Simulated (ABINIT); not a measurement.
**AlPO4 (P6_3mc): G0W0 on several meshes in ABINIT**

Wanted: mesh dependence and cost of G0W0 for AlPO4 (P6_3mc).

Main program and level: ABINIT 10.8.3; LDA and many-body steps on it, plane waves.

Report form: the programs' logs are mostly left out.

**1. The structure**

It takes space group P6_3mc (No. 186, hexagonal). The conventional cell has a = 5.286 Å, b = 5.286 Å, c = 8.629 Å, α = 90.00°, β = 90.00°, γ = 120.00°. Nearest to Al lie 4 O at 1.72 Å. Nearest to P lie 4 O at 1.51 Å. O has 1 P at 1.51 Å and 1 Al at 1.72 Å nearest. Nearest to O lie 1 P at 1.51 Å and 1 Al at 1.72 Å. Farther neighbours and most contacts between anions are not listed.

The cell and positions are those that the Materials Project relaxed with its own functionals (PBE, PBE+U or r2SCAN), kept fixed.

**2. Empty states on the mesh, 3×3×2 mesh, 533 bands**

This step: ABINIT 10.8.3; DFT, LDA, plane waves, norm-conserving pseudopotentials.

The sums over transitions need many empty states on a uniform mesh; this step solves for them.

Contents of run.abi:

```
acell 3*1.0 Angstrom
rprim 
  5.286038595291 -0.000000000023 0.000000000000
  -2.643019297626 4.577843708919 0.000000000000
  0.000000000000 0.000000000000 8.629421130000
ntypat 3
znucl 13 15 8
natom 12
typat 1 1 2 2 3 3 3 3 3 3 3 3
xred 
  0.333333333333 0.666666666667 0.061953480000
  0.666666666667 0.333333333333 0.561953480000
  0.666666666667 0.333333333333 0.936991050000
  0.333333333333 0.666666666667 0.436991050000
  0.021461586667 0.510730793333 0.495434450000
  0.510730793333 0.021461586667 0.995434450000
  0.978538413333 0.489269206667 0.995434450000
  0.333333333333 0.666666666667 0.261550200000
  0.666666666667 0.333333333333 0.761550200000
  0.489269206667 0.510730793333 0.495434450000
  0.489269206667 0.978538413333 0.495434450000
  0.510730793333 0.489269206667 0.995434450000
pp_dirpath "pseudos"
pseudos "Al.upf, P.upf, O.upf"
ecut 36
ngkpt 3 3 2
nshiftk 1
shiftk 0 0 0
kptopt 1
chksymbreak 0
iscf -2
irdden 1
istwfk *1
nband 533
nbdbuf 48
tolwfr 1e-09
nstep 60
prtvol 0
indata_prefix "in"
outdata_prefix "out"
tmpdata_prefix "tmp"
```

On the command line:

```console
> OMP_NUM_THREADS=1 mpirun -n 6 abinit run.abi > log
```

Elapsed: 14 min, on 6 MPI ranks of Arm Neoverse V1, shared host; peak memory 1.7 GiB.

This step gave:

```
gap                                                           : 5.343 eV
k of the valence top                                          : 0, 0, 0
k of the conduction bottom                                    : 0, 0, 0
least direct gap                                              : 5.343 eV
k points computed                                             : 6
lowest point of the top converged band, above the valence top : 94.0341 eV
```

On this mesh the gap is 5.343 eV.

The density comes from a self-consistent run that is not shown.

**3. Screening, 3×3×2 mesh, 121 bands, screening to 68.6 eV**

The RPA dielectric matrix is built and inverted for each q.

This step: RPA screening on LDA, plane waves, norm-conserving pseudopotentials.

Changes to run.abi since step 2:

```diff
@@ -30,10 +30,11 @@
 chksymbreak 0
-iscf -2
-irdden 1
 istwfk *1
-nband 533
-nbdbuf 48
-tolwfr 1e-09
-nstep 60
-prtvol 0
+occopt 1
+irdwfk 1
+optdriver 3
+nband 121
+ecuteps 2.52
+inclvkb 2
+awtr 1
+symchi 1
 indata_prefix "in"
```

On the command line:

```console
> OMP_NUM_THREADS=1 mpirun -n 8 abinit run.abi > log
```

The job ended after 72 s (8 MPI ranks; peak memory 4.3 GiB).

Numbers from this step:

| Quantity | Value |
| --- | --- |
| ε∞ with local fields, on this mesh, along the program's q direction | 1.958 |
| the same without local fields | 2.102 |
| plasma frequency | 20.56 eV |
| plane waves in the screening matrix | 287 |

Local fields lower ε∞ by 7 %. On a Γ-centred mesh this coarse the value itself is usually too large, while a short band sum pulls it down.

**4. 3×3×2**

The self-energy is evaluated for the states that the input lists, and the levels follow from it, in one-shot runs by the linearised quasiparticle equation.

This step: G0W0 on LDA, plane waves, norm-conserving pseudopotentials.

Changes to run.abi since step 3:

```diff
@@ -33,8 +33,17 @@
 irdwfk 1
-optdriver 3
+optdriver 4
 nband 121
+gwcalctyp 0
+ecutsigx 36
+symsigma 1
+nkptgw 2
+kptgw 
+  0.0000000000 0.0000000000 0.0000000000
+  0.0000000000 0.0000000000 0.5000000000
+bdgw 
+  31 34
+  31 34
 ecuteps 2.52
-inclvkb 2
-awtr 1
-symchi 1
+irdscr 1
+ppmodel 1
 indata_prefix "in"
```

Run time: 8.6 s. Hardware: 8 MPI ranks; peak memory 2.4 GiB; 68 s of CPU time.

This step gave:

| Quantity | Value |
| --- | --- |
| G0W0 gap on the points computed | 8.331 eV |
| starting gap on the mesh | 5.343 eV |
| k of the valence top | 0, 0, 0 |
| k of the conduction bottom | 0, 0, 0 |
| Z at the valence top | 0.825 |
| Z at the conduction bottom | 0.896 |
| least direct G0W0 gap on the computed points | 8.331 eV |

The gap on the mesh goes from 5.34 eV to 8.33 eV, a correction of +2.99 eV.

**5. Empty states on the mesh, 3×3×4 mesh, 133 bands**

This step: DFT, LDA, plane waves, norm-conserving pseudopotentials.

Changes to run.abi since step 4:

```diff
@@ -25,3 +25,3 @@
 ecut 36
-ngkpt 3 3 2
+ngkpt 3 3 4
 nshiftk 1
@@ -30,20 +30,10 @@
 chksymbreak 0
+iscf -2
+irdden 1
 istwfk *1
-occopt 1
-irdwfk 1
-optdriver 4
-nband 121
-gwcalctyp 0
-ecutsigx 36
-symsigma 1
-nkptgw 2
-kptgw 
-  0.0000000000 0.0000000000 0.0000000000
-  0.0000000000 0.0000000000 0.5000000000
-bdgw 
-  31 34
-  31 34
-ecuteps 2.52
-irdscr 1
-ppmodel 1
+nband 133
+nbdbuf 12
+tolwfr 1e-09
+nstep 60
+prtvol 0
 indata_prefix "in"
```

Wall time 2.9 min (8 MPI ranks); peak memory 1.1 GiB.

This step gave:

| Item | Value |
| --- | --- |
| gap | 5.343 eV |
| k of the valence top | 0, 0, 0 |
| k of the conduction bottom | 0, 0, 0 |
| least direct gap | 5.343 eV |
| k points computed | 9 |
| lowest point of the top converged band, above the valence top | 31.59 eV |

On this mesh the gap is 5.343 eV.

**6. Screening, 3×3×4 mesh, 121 bands, screening to 68.6 eV**

This step: RPA screening on LDA, plane waves, norm-conserving pseudopotentials.

Changes to run.abi since step 5:

```diff
@@ -30,10 +30,11 @@
 chksymbreak 0
-iscf -2
-irdden 1
 istwfk *1
-nband 133
-nbdbuf 12
-tolwfr 1e-09
-nstep 60
-prtvol 0
+occopt 1
+irdwfk 1
+optdriver 3
+nband 121
+ecuteps 2.52
+inclvkb 2
+awtr 1
+symchi 1
 indata_prefix "in"
```

It took 2.3 min on 8 MPI ranks; peak memory 5.4 GiB; 19 min of CPU time.

Numbers from this step:

```yaml
eps_infinity_with_local_fields_on_this_mesh_along_the_program_s_q_direction: 1.959
the_same_without_local_fields: 2.103
plasma_frequency: 20.56 eV
plane_waves_in_the_screening_matrix: 287
```

**7. 3×3×4**

This step: G0W0 on LDA, plane waves, norm-conserving pseudopotentials.

Changes to run.abi since step 6:

```diff
@@ -33,8 +33,17 @@
 irdwfk 1
-optdriver 3
+optdriver 4
 nband 121
+gwcalctyp 0
+ecutsigx 36
+symsigma 1
+nkptgw 2
+kptgw 
+  0.0000000000 0.0000000000 0.0000000000
+  0.0000000000 0.0000000000 0.5000000000
+bdgw 
+  31 34
+  31 34
 ecuteps 2.52
-inclvkb 2
-awtr 1
-symchi 1
+irdscr 1
+ppmodel 1
 indata_prefix "in"
```

Run time: 11 s. Hardware: 8 MPI ranks; peak memory 2.8 GiB; 87 s of CPU time.

Numbers from this step:

| Property | Result |
| --- | --- |
| G0W0 gap on the points computed | 8.284 eV |
| starting gap on the mesh | 5.343 eV |
| k of the valence top | 0, 0, 0 |
| k of the conduction bottom | 0, 0, 0 |
| Z at the valence top | 0.826 |
| Z at the conduction bottom | 0.898 |
| least direct G0W0 gap on the computed points | 8.284 eV |

Against G0W0 in ABINIT (3×3×2 mesh, 121 bands, screening to 68.6 eV, Godby-Needs plasmon pole), the gap moves by −0.047 eV.

**8. Side by side**

Times are wall times on 8 MPI ranks of Arm Neoverse V1, shared host, good to a factor of about two. A run's time includes the screening step that it read.

| run | mesh | bands | screening cutoff (eV) | DFT gap (eV) | gap on the mesh (eV) | direct (eV) | ε∞ used | time |
| --- | --- | --- | --- | --- | --- | --- | --- | --- |
| 3×3×2 | 3×3×2 | 121 | 68.6 | 5.343 | 8.331 | 8.331 | 1.96 | 81 s |
| 3×3×4 | 3×3×4 | 121 | 68.6 | 5.343 | 8.284 | 8.284 | 1.96 | 2.5 min |

**9. Outcome**

| Item | Value |
| --- | --- |
| 3×3×2 | 8.331 eV |
| 3×3×4 | 8.284 eV |
| known limits | not at the basis limit; coarse k mesh |

3×3×4: −0.047 eV against 3×3×2. Bands and cutoff are finite, so the gap is not at the basis limit. The miss can reach some tenths of an eV and take either sign; the mesh is an error of its own. In the G0W0 runs levels were corrected at 2 k points alone, so a gap called «on the mesh» is the least over those, and an edge elsewhere would be missed. The 3×3×2 mesh is coarse for this cell, which bears on the long-range parts of exchange and screening.

[Paths, hosts, dates, memory and timing lines, banners, echoed tables and standing remarks are left out of the program output.]

[Logs are printed without paths, hosts, clocks, repeated set-up lines and the standing remarks that a program may print on its own settings, such as how far it seeks lower states.]

[Runs of the session that timed out or met a known fault of the program may be left out.]

[Hosts, paths, dates, database ids (printed as entryN), source tags and the programs' standing remarks are cut or masked in the printed files.]

[G0W0 gaps are taken among the corrected bands and points alone; a level outside them can change the order at an edge.]

[Where the unnamed code stands beside ABINIT at settings called matched, ABINIT's density can come from a denser mesh and the files from another edition; pairs whose starting gaps differed by over 0.03 eV were left out, so agreement reads better than it is.]
